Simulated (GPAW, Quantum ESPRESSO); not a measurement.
# Near-edge structure at the Ti L₃ edge of TiS2 (P-3m1), part 2 of 2

Aim: the Ti L₃ edge of TiS2 (P-3m1) by two routes, a Lanczos recursion (XSpectra) and a sum over empty bands (GPAW), to see which features are robust.

Quantum ESPRESSO 7.5 and GPAW 26.7.0; core-hole supercells, plane-wave PAW PBE.

So far. Step 8 (Spectrum with XCH, Ti atom 1 (Quantum ESPRESSO)): The total-energy difference is 456.71 eV. Two terms are added: -1.50 eV, since the hole is spin-paired here and a spin-polarised one costs that much less in the free atom (computed apart); −2.13 eV, a third of the tabulated L₂–L₃ splitting, since the scalar-relativistic hole is their mean. The photon energy is then 453.08 eV. The tabulated edge of the element is 453.8 eV. The functional leaves an error of a few eV in such absolute values.

The database entry behind the starting cell is an old determination (1949), so it need not match the best structure at ambient conditions.

### 11. Spectrum without a core hole, Ti atom 1 (GPAW)

This cheap baseline ignores the attraction of the hole: it shows the absorber's empty states as they are in the ground state. The data set with a hole of occupation 0 only carries the core orbital.

Input file xas.py:

```python
import numpy as np
from ase import Atoms
from ase.parallel import parprint, paropen
from gpaw import GPAW, PW, FermiDirac, Mixer, MixerDif, setup_paths
from gpaw.test import gen
setup_paths.insert(0, '.')
gen('Ti', name='nch2p', xcname='PBE', corehole=(2, 1, 0), write_xml=True)
from gpaw.mpi import world
world.barrier()

atoms = Atoms('TiS2',
    cell=[[3.412, 0, 0],
     [-1.706, 2.95487868, 0],
     [0, 0, 5.695]],
    scaled_positions=[[0, 0, 0],
     [0.66666667, 0.33333333, 0.75],
     [0.33333333, 0.66666667, 0.25]],
    pbc=True)
atoms.calc = calc = GPAW(legacy_gpaw=True, mode=PW(500, force_complex_dtype=True), xc='PBE', setups={0: 'nch2p'},
    kpts={'size': (11, 11, 6), 'gamma': True}, occupations=FermiDirac(0.1),
    charge=0, mixer=Mixer(0.1, 5, 50), maxiter=150,
    convergence={'density': 0.0001, 'eigenstates': 1e-6}, txt='scf.txt')
energy = atoms.get_potential_energy() + calc.get_reference_energy()
ef = calc.get_fermi_level()
out = dict(energy=energy, fermi=ef, forces=atoms.get_forces().tolist())
parprint(f'all-electron energy {energy:.4f} eV, Fermi level {ef:.4f} eV')
ev = np.array([[calc.get_eigenvalues(k, s) for k in range(len(calc.get_ibz_k_points()))] for s in range(calc.get_number_of_spins())])
out['homo'], out['lumo'], out['counts'] = ev[ev < ef].max(), ev[ev > ef].min(), sorted(set((ev < ef).sum((0, 2)).tolist()))
out['filled'] = (ev[:, 0] < ef).sum(1).tolist()

from ase.units import Ha
from gpaw.xas import dipole_matrix_elements
nb = int(calc.get_number_of_electrons() / 2) + 42
top = nb
nscf = calc.fixed_density(kpts={'size': (8, 8, 5), 'gamma': True},
    convergence={'eigenstates': 1.0}, txt='nscf.txt')
nscf.diagonalize_full_hamiltonian(nbands=nb)
cell = atoms.cell.array
ops = [cell.T @ U.T @ np.linalg.inv(cell.T) for U in nscf.wfs.kd.symmetry.op_scc]
E = np.arange(-25, 34, 0.1)
fwhm = np.interp(E, [4, 25], [0.9, 3.5])
Y, X, zero, highest = 0, 0, 1e9, 1e9
for spin in range(nscf.get_number_of_spins()):
    wfs = nscf.wfs
    mine = wfs.bd.get_slice()  # this rank's bands
    A = dipole_matrix_elements(wfs.setups[0])
    eps = np.zeros((wfs.kd.nibzkpts, nb))
    d = np.zeros((3, A.shape[1], wfs.kd.nibzkpts, nb), complex)
    for kpt in wfs.kpt_u:
        if kpt.s == spin and 0 in kpt.P_ani:
            eps[kpt.k, mine] = kpt.eps_n * Ha
            d[:, :, kpt.k, mine] = (kpt.weight * wfs.nspins / 2) ** 0.5 * np.inner(A, kpt.P_ani[0])
    world.sum(eps)
    world.sum(d)
    T = np.einsum('amkn,bmkn->abkn', d, d.conj()).real
    T = sum(np.einsum('ai,ijkn,bj->abkn', R, T, R) for R in ops) / len(ops)
    empty = eps > ef
    zero, highest = min(zero, eps[empty].min()), min(highest, eps[:, top - 1].min())
    lines = [(eps, T, empty)] if spin == 0 else lines + [(eps, T, empty)]
for eps, T, empty in lines:
    f = np.einsum('aakn->akn', T).reshape(3, -1)
    x = eps.ravel() - zero
    w = np.interp(x, E, fwhm) / 2.35482
    g = np.exp(-0.5 * ((E[:, None] - x) / w) ** 2) / (w * (2 * np.pi) ** 0.5)
    Y = Y + (f * empty.ravel()) @ g.T
    X = X + (f * ~empty.ravel()) @ g.T
out.update(E=E.round(2).tolist(), xas=Y.tolist(), xes=X.tolist(), zero=zero, valid=highest - zero, nk=len(eps), nb=nb)
for i in range(0, len(E), 10):
    parprint(f'{E[i]:7.2f}', *(f'{v:10.3e}' for v in Y[:, i]))
import json
with paropen('out.json', 'w') as f:
    json.dump(out, f)
```

On the command line:

```
OMP_NUM_THREADS=1 mpirun -n 4 gpaw python xas.py
```

The Ti L₃ spectrum, Ti atom 1, no core hole (energy from the lowest empty level; intensity scaled to a mean of 1 over the first 20 eV; polarised curves are means over the symmetry-equivalent atoms):

| E (eV) | isotropic | ε ⊥ c | ε ∥ c |
| --- | --- | --- | --- |
| -2.0 | 0.00 | 0.00 | 0.00 |
| -1.5 | 0.00 | 0.00 | 0.00 |
| -1.0 | 0.00 | 0.00 | 0.00 |
| -0.5 | 0.09 | 0.08 | 0.12 |
| 0.0 | 0.76 | 0.67 | 0.93 |
| 0.5 | 2.30 | 2.09 | 2.70 |
| 1.0 | 3.71 | 3.77 | 3.60 |
| 1.5 | 5.76 | 6.40 | 4.50 |
| 2.0 | 4.65 | 4.79 | 4.35 |
| 2.5 | 1.98 | 1.82 | 2.29 |
| 3.0 | 3.32 | 3.08 | 3.80 |
| 3.5 | 4.16 | 3.98 | 4.53 |
| 4.0 | 2.53 | 2.45 | 2.68 |
| 4.5 | 0.64 | 0.62 | 0.68 |
| 5.0 | 0.05 | 0.05 | 0.06 |
| 5.5 | 0.01 | 0.01 | 0.01 |
| 6.0 | 0.04 | 0.05 | 0.03 |
| 6.5 | 0.11 | 0.12 | 0.08 |
| 7.0 | 0.20 | 0.23 | 0.16 |
| 7.5 | 0.32 | 0.35 | 0.26 |
| 8.0 | 0.43 | 0.46 | 0.37 |
| 8.5 | 0.55 | 0.58 | 0.48 |
| 9.0 | 0.64 | 0.68 | 0.56 |
| 9.5 | 0.69 | 0.72 | 0.63 |
| 10.0 | 0.66 | 0.66 | 0.66 |
| 10.5 | 0.60 | 0.57 | 0.65 |
| 11.0 | 0.56 | 0.53 | 0.62 |
| 11.5 | 0.54 | 0.52 | 0.58 |
| 12.0 | 0.52 | 0.51 | 0.53 |
| 12.5 | 0.46 | 0.46 | 0.46 |
| 13.0 | 0.39 | 0.40 | 0.38 |
| 13.5 | 0.34 | 0.35 | 0.31 |
| 14.0 | 0.30 | 0.31 | 0.28 |
| 14.5 | 0.28 | 0.28 | 0.26 |
| 15.0 | 0.27 | 0.27 | 0.26 |
| 15.5 | 0.26 | 0.26 | 0.26 |
| 16.0 | 0.26 | 0.25 | 0.27 |
| 16.5 | 0.25 | 0.25 | 0.26 |
| 17.0 | 0.25 | 0.24 | 0.26 |
| 17.5 | 0.25 | 0.24 | 0.25 |
| 18.0 | 0.25 | 0.25 | 0.25 |
| 18.5 | 0.25 | 0.26 | 0.25 |
| 19.0 | 0.26 | 0.26 | 0.26 |
| 19.5 | 0.27 | 0.27 | 0.27 |
| 20.0 | 0.29 | 0.28 | 0.30 |
| 20.5 | 0.30 | 0.30 | 0.32 |
| 21.0 | 0.32 | 0.31 | 0.34 |
| 21.5 | 0.33 | 0.32 | 0.35 |
| 22.0 | 0.34 | 0.33 | 0.35 |
| 22.5 | 0.34 | 0.33 | 0.34 |
| 23.0 | 0.33 | 0.33 | 0.33 |
| 23.5 | 0.33 | 0.33 | 0.32 |
| 24.0 | 0.32 | 0.32 | 0.31 |
| 24.5 | 0.31 | 0.31 | 0.30 |
| 25.0 | 0.30 | 0.31 | 0.29 |
| 25.5 | 0.30 | 0.31 | 0.29 |
| 26.0 | 0.31 | 0.32 | 0.30 |
| 26.5 | 0.32 | 0.33 | 0.31 |
| 27.0 | 0.33 | 0.34 | 0.32 |
| 27.5 | 0.34 | 0.35 | 0.33 |
| 28.0 | 0.35 | 0.35 | 0.34 |
| 28.5 | 0.34 | 0.34 | 0.33 |
| 29.0 | 0.33 | 0.33 | 0.33 |
| 29.5 | 0.32 | 0.32 | 0.32 |
| 30.0 | 0.31 | 0.30 | 0.32 |
| 30.5 | 0.30 | 0.29 | 0.31 |
| 31.0 | 0.29 | 0.29 | 0.31 |
| 31.5 | 0.30 | 0.29 | 0.32 |
| 32.0 | 0.30 | 0.29 | 0.32 |

Main maxima below 30 eV (height): 1.6 eV (5.98), 3.4 eV (4.23) and 9.6 eV (0.69). 

The same matrix elements for filled bands give the Ti L₃ emission of Ti atom 1 (ground-state approximation; energy from the lowest empty level, largest value 1):

| E (eV) | emission |
| --- | --- |
| -24.00 | 0.00 |
| -23.25 | 0.00 |
| -22.50 | 0.00 |
| -21.75 | 0.00 |
| -21.00 | 0.00 |
| -20.25 | 0.00 |
| -19.50 | 0.00 |
| -18.75 | 0.00 |
| -18.00 | 0.00 |
| -17.25 | 0.00 |
| -16.50 | 0.00 |
| -15.75 | 0.00 |
| -15.00 | 0.00 |
| -14.25 | 0.00 |
| -13.50 | 0.01 |
| -12.75 | 0.02 |
| -12.00 | 0.04 |
| -11.25 | 0.01 |
| -10.50 | 0.00 |
| -9.75 | 0.00 |
| -9.00 | 0.00 |
| -8.25 | 0.00 |
| -7.50 | 0.00 |
| -6.75 | 0.00 |
| -6.00 | 0.00 |
| -5.25 | 0.07 |
| -4.50 | 0.23 |
| -3.75 | 0.29 |
| -3.00 | 0.81 |
| -2.25 | 0.74 |
| -1.50 | 0.33 |
| -0.75 | 0.17 |
| 0.00 | 0.03 |
| 0.75 | 0.00 |
| 1.50 | 0.00 |
| 2.25 | 0.00 |
| 3.00 | 0.00 |

Emission maxima: -2.6 eV (1.00).

### 12. Reference energy of the supercell (GPAW)

Total energies of two programs can't be mixed, so the cell and mesh of GPAW's hole run get a reference energy of their own.

Input file scf.py:

```python
import numpy as np
from ase import Atoms
from ase.parallel import parprint, paropen
from gpaw import GPAW, PW, FermiDirac, Mixer, MixerDif, setup_paths
from gpaw.test import gen
setup_paths.insert(0, '.')
gen('Ti', name='nch2p', xcname='PBE', corehole=(2, 1, 0), write_xml=True)
from gpaw.mpi import world
world.barrier()

atoms = Atoms('Ti3S6',
    cell=[[0, -5.90975736, 0],
     [5.118, -2.95487868, 0],
     [-1.706, 2.95487868, 5.695]],
    scaled_positions=[[0, 0, 0],
     [0.33333333, 0.33333333, 0],
     [0.66666667, 0.66666667, 0],
     [0.91666667, 0.58333333, 0.75],
     [0.25, 0.91666667, 0.75],
     [0.58333333, 0.25, 0.75],
     [0.75, 0.08333333, 0.25],
     [0.08333333, 0.41666667, 0.25],
     [0.41666667, 0.75, 0.25]],
    pbc=True)
atoms.calc = calc = GPAW(legacy_gpaw=True, mode=PW(500, force_complex_dtype=True), xc='PBE', setups={0: 'nch2p'},
    kpts={'size': (4, 4, 4), 'gamma': True}, occupations=FermiDirac(0.1),
    charge=0, mixer=Mixer(0.1, 5, 50), maxiter=150,
    convergence={'density': 0.0001, 'eigenstates': 1e-6}, txt='scf.txt')
energy = atoms.get_potential_energy() + calc.get_reference_energy()
ef = calc.get_fermi_level()
out = dict(energy=energy, fermi=ef, forces=atoms.get_forces().tolist())
parprint(f'all-electron energy {energy:.4f} eV, Fermi level {ef:.4f} eV')
ev = np.array([[calc.get_eigenvalues(k, s) for k in range(len(calc.get_ibz_k_points()))] for s in range(calc.get_number_of_spins())])
out['homo'], out['lumo'], out['counts'] = ev[ev < ef].max(), ev[ev > ef].min(), sorted(set((ev < ef).sum((0, 2)).tolist()))
out['filled'] = (ev[:, 0] < ef).sum(1).tolist()
import json
with paropen('out.json', 'w') as f:
    json.dump(out, f)
```

On the command line:

```
OMP_NUM_THREADS=1 mpirun -n 4 gpaw python scf.py
```

Reference energy: -134873.836 eV with the cores included.

### 13. Spectrum with XCH, Ti atom 1 (GPAW)

The holes are 5.9 Å apart. The excited electron is kept in the cell, where it fills the lowest empty states and screens the hole. After the field has converged, empty bands are computed with the density fixed and the dipole matrix elements are summed.

xas.py, as its differences from that of step 11:

```diff
@@ -6,3 +6,3 @@
 setup_paths.insert(0, '.')
-gen('Ti', name='nch2p', xcname='PBE', corehole=(2, 1, 0), write_xml=True)
+gen('Ti', name='fch2p', xcname='PBE', corehole=(2, 1, 1), write_xml=True)
 from gpaw.mpi import world
@@ -10,13 +10,19 @@
 
-atoms = Atoms('TiS2',
-    cell=[[3.412, 0, 0],
-     [-1.706, 2.95487868, 0],
-     [0, 0, 5.695]],
+atoms = Atoms('Ti3S6',
+    cell=[[0, -5.90975736, 0],
+     [5.118, -2.95487868, 0],
+     [-1.706, 2.95487868, 5.695]],
     scaled_positions=[[0, 0, 0],
-     [0.66666667, 0.33333333, 0.75],
-     [0.33333333, 0.66666667, 0.25]],
+     [0.33333333, 0.33333333, 0],
+     [0.66666667, 0.66666667, 0],
+     [0.91666667, 0.58333333, 0.75],
+     [0.25, 0.91666667, 0.75],
+     [0.58333333, 0.25, 0.75],
+     [0.75, 0.08333333, 0.25],
+     [0.08333333, 0.41666667, 0.25],
+     [0.41666667, 0.75, 0.25]],
     pbc=True)
-atoms.calc = calc = GPAW(legacy_gpaw=True, mode=PW(500, force_complex_dtype=True), xc='PBE', setups={0: 'nch2p'},
-    kpts={'size': (11, 11, 6), 'gamma': True}, occupations=FermiDirac(0.1),
-    charge=0, mixer=Mixer(0.1, 5, 50), maxiter=150,
+atoms.calc = calc = GPAW(legacy_gpaw=True, mode=PW(500, force_complex_dtype=True), xc='PBE', setups={0: 'fch2p'},
+    kpts={'size': (4, 4, 4), 'gamma': True}, occupations=FermiDirac(0.1),
+    charge=-1, mixer=Mixer(0.1, 5, 50), maxiter=150,
     convergence={'density': 0.0001, 'eigenstates': 1e-6}, txt='scf.txt')
@@ -32,10 +38,9 @@
 from gpaw.xas import dipole_matrix_elements
-nb = int(calc.get_number_of_electrons() / 2) + 42
-top = nb
-nscf = calc.fixed_density(kpts={'size': (8, 8, 5), 'gamma': True},
-    convergence={'eigenstates': 1.0}, txt='nscf.txt')
-nscf.diagonalize_full_hamiltonian(nbands=nb)
+nb = int(calc.get_number_of_electrons() / 2) + 120
+top, nb = nb, nb + 8 + nb // 12
+nscf = calc.fixed_density(kpts={'size': (5, 5, 5), 'gamma': True}, nbands=nb,
+    convergence={'bands': top, 'eigenstates': 5e-3}, maxiter=60, txt='nscf.txt')
 cell = atoms.cell.array
 ops = [cell.T @ U.T @ np.linalg.inv(cell.T) for U in nscf.wfs.kd.symmetry.op_scc]
-E = np.arange(-25, 34, 0.1)
+E = np.arange(-6, 34, 0.1)
 fwhm = np.interp(E, [4, 25], [0.9, 3.5])
```

On the command line:

```
OMP_NUM_THREADS=1 mpirun -n 4 gpaw python xas.py
```

The Ti L₃ spectrum, Ti atom 1, excited-electron core hole (neutral cell) (energy from the lowest empty level; intensity scaled to a mean of 1 over the first 20 eV; polarised curves are means over the symmetry-equivalent atoms):

| E (eV) | isotropic | ε ⊥ c | ε ∥ c |
| --- | --- | --- | --- |
| -2.0 | 0.00 | 0.00 | 0.00 |
| -1.5 | 0.00 | 0.00 | 0.00 |
| -1.0 | 0.06 | 0.05 | 0.07 |
| -0.5 | 1.24 | 1.15 | 1.43 |
| 0.0 | 5.73 | 5.44 | 6.30 |
| 0.5 | 6.86 | 7.06 | 6.47 |
| 1.0 | 4.53 | 5.22 | 3.16 |
| 1.5 | 3.38 | 3.58 | 2.98 |
| 2.0 | 3.75 | 3.49 | 4.27 |
| 2.5 | 5.26 | 4.79 | 6.19 |
| 3.0 | 2.31 | 2.15 | 2.63 |
| 3.5 | 0.75 | 0.76 | 0.73 |
| 4.0 | 0.39 | 0.39 | 0.38 |
| 4.5 | 0.08 | 0.08 | 0.08 |
| 5.0 | 0.01 | 0.01 | 0.00 |
| 5.5 | 0.01 | 0.01 | 0.01 |
| 6.0 | 0.04 | 0.04 | 0.03 |
| 6.5 | 0.11 | 0.12 | 0.08 |
| 7.0 | 0.21 | 0.24 | 0.16 |
| 7.5 | 0.33 | 0.36 | 0.27 |
| 8.0 | 0.45 | 0.49 | 0.38 |
| 8.5 | 0.57 | 0.61 | 0.49 |
| 9.0 | 0.64 | 0.67 | 0.58 |
| 9.5 | 0.65 | 0.67 | 0.62 |
| 10.0 | 0.60 | 0.58 | 0.62 |
| 10.5 | 0.53 | 0.51 | 0.59 |
| 11.0 | 0.50 | 0.48 | 0.56 |
| 11.5 | 0.49 | 0.47 | 0.52 |
| 12.0 | 0.45 | 0.45 | 0.46 |
| 12.5 | 0.40 | 0.41 | 0.39 |
| 13.0 | 0.35 | 0.36 | 0.33 |
| 13.5 | 0.30 | 0.31 | 0.28 |
| 14.0 | 0.27 | 0.28 | 0.26 |
| 14.5 | 0.26 | 0.26 | 0.25 |
| 15.0 | 0.25 | 0.25 | 0.25 |
| 15.5 | 0.25 | 0.25 | 0.25 |
| 16.0 | 0.25 | 0.24 | 0.25 |
| 16.5 | 0.24 | 0.24 | 0.25 |
| 17.0 | 0.24 | 0.24 | 0.25 |
| 17.5 | 0.24 | 0.24 | 0.24 |
| 18.0 | 0.25 | 0.25 | 0.24 |
| 18.5 | 0.25 | 0.26 | 0.25 |
| 19.0 | 0.27 | 0.27 | 0.26 |
| 19.5 | 0.28 | 0.28 | 0.28 |
| 20.0 | 0.30 | 0.29 | 0.31 |
| 20.5 | 0.32 | 0.31 | 0.33 |
| 21.0 | 0.33 | 0.32 | 0.35 |
| 21.5 | 0.34 | 0.34 | 0.36 |
| 22.0 | 0.35 | 0.34 | 0.36 |
| 22.5 | 0.35 | 0.35 | 0.35 |
| 23.0 | 0.34 | 0.35 | 0.34 |
| 23.5 | 0.34 | 0.34 | 0.33 |
| 24.0 | 0.33 | 0.33 | 0.31 |
| 24.5 | 0.32 | 0.33 | 0.31 |
| 25.0 | 0.32 | 0.32 | 0.30 |
| 25.5 | 0.32 | 0.33 | 0.31 |
| 26.0 | 0.33 | 0.33 | 0.32 |
| 26.5 | 0.34 | 0.34 | 0.33 |
| 27.0 | 0.35 | 0.35 | 0.34 |
| 27.5 | 0.35 | 0.36 | 0.34 |
| 28.0 | 0.35 | 0.36 | 0.35 |
| 28.5 | 0.35 | 0.35 | 0.34 |
| 29.0 | 0.34 | 0.34 | 0.34 |
| 29.5 | 0.33 | 0.33 | 0.34 |
| 30.0 | 0.32 | 0.31 | 0.33 |
| 30.5 | 0.31 | 0.30 | 0.33 |
| 31.0 | 0.31 | 0.30 | 0.33 |
| 31.5 | 0.31 | 0.30 | 0.33 |
| 32.0 | 0.32 | 0.32 | 0.34 |

Main maxima below 30 eV (height): 0.3 eV (7.31), 2.4 eV (5.32) and 9.3 eV (0.66). 

The total-energy difference is 456.81 eV. With the free-atom terms of -3.63 eV for this edge, the photon energy is 453.18 eV.

### 14. The two programs side by side

The line shapes differ (Lorentzian half width 0.4 eV up to 4 eV, rising linearly to 1.75 eV at 25 eV (not a setting of the program: the run's 0.4 eV curve was folded afterwards with a further Lorentzian above 4 eV), against Gaussian full width 0.9 eV up to 4 eV, rising linearly to 3.5 eV at 25 eV), so both get a further Gaussian of 1.5 eV full width before they are compared; the Lorentzian tails remain.

| E (eV) | XSpectra | GPAW |
| --- | --- | --- |
| -2.00 | 0.38 | 0.04 |
| -1.25 | 0.93 | 0.53 |
| -0.50 | 2.40 | 2.44 |
| 0.25 | 4.03 | 4.73 |
| 1.00 | 4.21 | 4.77 |
| 1.75 | 3.76 | 4.07 |
| 2.50 | 3.19 | 3.53 |
| 3.25 | 1.95 | 1.97 |
| 4.00 | 0.91 | 0.63 |
| 4.75 | 0.43 | 0.14 |
| 5.50 | 0.28 | 0.04 |
| 6.25 | 0.28 | 0.10 |
| 7.00 | 0.35 | 0.23 |
| 7.75 | 0.45 | 0.39 |
| 8.50 | 0.54 | 0.54 |
| 9.25 | 0.58 | 0.61 |
| 10.00 | 0.56 | 0.59 |
| 10.75 | 0.52 | 0.53 |
| 11.50 | 0.48 | 0.48 |
| 12.25 | 0.44 | 0.42 |
| 13.00 | 0.39 | 0.36 |
| 13.75 | 0.35 | 0.30 |
| 14.50 | 0.32 | 0.27 |
| 15.25 | 0.31 | 0.25 |
| 16.00 | 0.31 | 0.25 |
| 16.75 | 0.30 | 0.24 |
| 17.50 | 0.31 | 0.24 |
| 18.25 | 0.31 | 0.25 |
| 19.00 | 0.33 | 0.27 |
| 19.75 | 0.34 | 0.29 |
| 20.50 | 0.36 | 0.32 |
| 21.25 | 0.38 | 0.34 |
| 22.00 | 0.39 | 0.35 |
| 22.75 | 0.39 | 0.34 |
| 23.50 | 0.39 | 0.34 |
| 24.25 | 0.39 | 0.33 |
| 25.00 | 0.39 | 0.32 |
| 25.75 | 0.40 | 0.33 |
| 26.50 | 0.41 | 0.34 |
| 27.25 | 0.42 | 0.35 |
| 28.00 | 0.43 | 0.35 |
| 28.75 | 0.43 | 0.34 |
| 29.50 | 0.42 | 0.33 |
| 30.25 | 0.42 | 0.32 |
| 31.00 | 0.42 | 0.31 |
| 31.75 | 0.43 | 0.32 |

|  | XSpectra | GPAW |
| --- | --- | --- |
| k mesh of the spectrum | 6×6×6 | 5×5×5 |
| cutoff (eV) | 544 | 500 |
| highest intensity below 24 eV after the common broadening, eV (height) | 0.7 (4.32) | 0.6 (5.04) |
| zero, corrected photon energy (eV) | 453.1 | 453.2 |
| core time, hole field and spectrum | 52 min | – |

### 15. With and without the hole

XSpectra's curves. Both curves are counted from their own zero, so only the shift of weight within the empty states shows.

| E (eV) | no hole | XCH |
| --- | --- | --- |
| -2.0 | 0.15 | 0.29 |
| -1.0 | 0.32 | 0.78 |
| 0.0 | 1.39 | 4.42 |
| 1.0 | 3.52 | 4.22 |
| 2.0 | 3.71 | 3.47 |
| 3.0 | 3.47 | 2.04 |
| 4.0 | 2.14 | 0.70 |
| 5.0 | 0.46 | 0.26 |
| 6.0 | 0.26 | 0.20 |
| 7.0 | 0.34 | 0.31 |
| 8.0 | 0.51 | 0.49 |
| 9.0 | 0.65 | 0.64 |
| 10.0 | 0.64 | 0.57 |
| 11.0 | 0.54 | 0.51 |
| 12.0 | 0.58 | 0.53 |
| 13.0 | 0.39 | 0.38 |
| 14.0 | 0.30 | 0.32 |
| 15.0 | 0.27 | 0.29 |
| 16.0 | 0.27 | 0.30 |
| 17.0 | 0.24 | 0.29 |
| 18.0 | 0.24 | 0.30 |
| 19.0 | 0.23 | 0.32 |
| 20.0 | 0.24 | 0.34 |
| 21.0 | 0.29 | 0.43 |
| 22.0 | 0.28 | 0.41 |
| 23.0 | 0.31 | 0.48 |
| 24.0 | 0.24 | 0.40 |
| 25.0 | 0.23 | 0.38 |
| 26.0 | 0.23 | 0.42 |
| 27.0 | 0.24 | 0.47 |
| 28.0 | 0.25 | 0.49 |
| 29.0 | 0.24 | 0.45 |
| 30.0 | 0.20 | 0.44 |
| 31.0 | 0.17 | 0.40 |
| 32.0 | 0.15 | 0.38 |

With each curve scaled to its own mean, the area from −2 to 6 eV with the hole is 16.8 against 15.4, and the centre of weight from −1 to 20 eV moves by -0.6 eV (first and strongest maxima below 20 eV: 1.6 eV (5.24), 3.2 eV (3.74) and 9.5 eV (0.77) without the hole, 0.3 eV (6.03), 2.4 eV (4.73) and 9.4 eV (0.74) with it); the shape changes all the same, by 61 % r.m.s.

### 16. Summary of results

- absorber and edge: Ti L₃, atom 1 of the ground-state input (counted from 1)
- surroundings: 6 S at 2.43 Å (octahedral, site symmetry -3m)
- highest intensity below 24 eV (XSpectra, narrow line): 0.3 eV above the zero, height 6.03
- photon energy of the zero, with the added terms: 453.1 eV (raw 456.7 eV; uncertain by a few eV)

In words: The two programs agree on the overall shape: 15 % r.m.s. remains over the first 14 eV after a relative shift of 0.0 eV, and their photon-energy zeros differ by 0.1 eV. What differs may come from the PAW partial waves, meshes, cutoffs and line shapes. In XSpectra the Ti L₃ edge of atom 1, with 6 S at 2.43 Å (octahedral, site symmetry -3m), has its highest intensity of the first 24 eV at 0.3 eV above the zero, near 453 eV in photon energy (uncertain by a few eV), 6.0 times the mean level of the first 20 eV (Lorentzian half width 0.4 eV). In XSpectra: With each curve scaled to its own mean, the area from −2 to 6 eV with the hole is 16.8 against 15.4, and the centre of weight from −1 to 20 eV moves by -0.6 eV (first and strongest maxima below 20 eV: 1.6 eV (5.24), 3.2 eV (3.74) and 9.5 eV (0.77) without the hole, 0.3 eV (6.03), 2.4 eV (4.73) and 9.4 eV (0.74) with it); the shape changes all the same, by 61 % r.m.s. In GPAW: With each curve scaled to its own mean, the area from −2 to 6 eV with the hole is 17.2 against 15.0, and the centre of weight from −1 to 20 eV moves by -1.0 eV; the shape changes all the same, by 83 % r.m.s. In XSpectra, at the Ti L₃ edge of atom 1 polarisation matters most near 0.9 eV, where the curves differ by 1.4 on this scale. 3 further runs of this session are left out of this account as redundant. One-electron theory leaves out the 2p–3d multiplets that shape measured L edges of 3d elements, and the L₂ edge isn't added. The unit cell's mesh shows no gap over 0.35 eV. That is right for a metallic compound; for a small-gap or correlated insulator it would be the fault of the functional or of the assumed magnetic order, and the hole would be screened too well. The holes are only 5.9 Å apart, so the shape is probably not converged with cell size; no larger cell was run here. The structure is a published determination, not relaxed.

[Logs are printed without paths, hosts, clocks, repeated set-up lines and the standing remarks that a program may print on its own settings, such as how far it seeks lower states.]

[Hosts, paths, dates, database ids (printed as entryN), source tags and the programs' standing remarks are cut or masked in the printed files.]

[Lists of maxima count a maximum above −3 eV only where it reaches 4 % of the highest in the window and stands out from its surroundings by 2 % of it (1.5 % where it reaches 55 %); shoulders and weaker maxima are passed over, and of the rest the first, up to two pre-edge ones and the few strongest are named.]
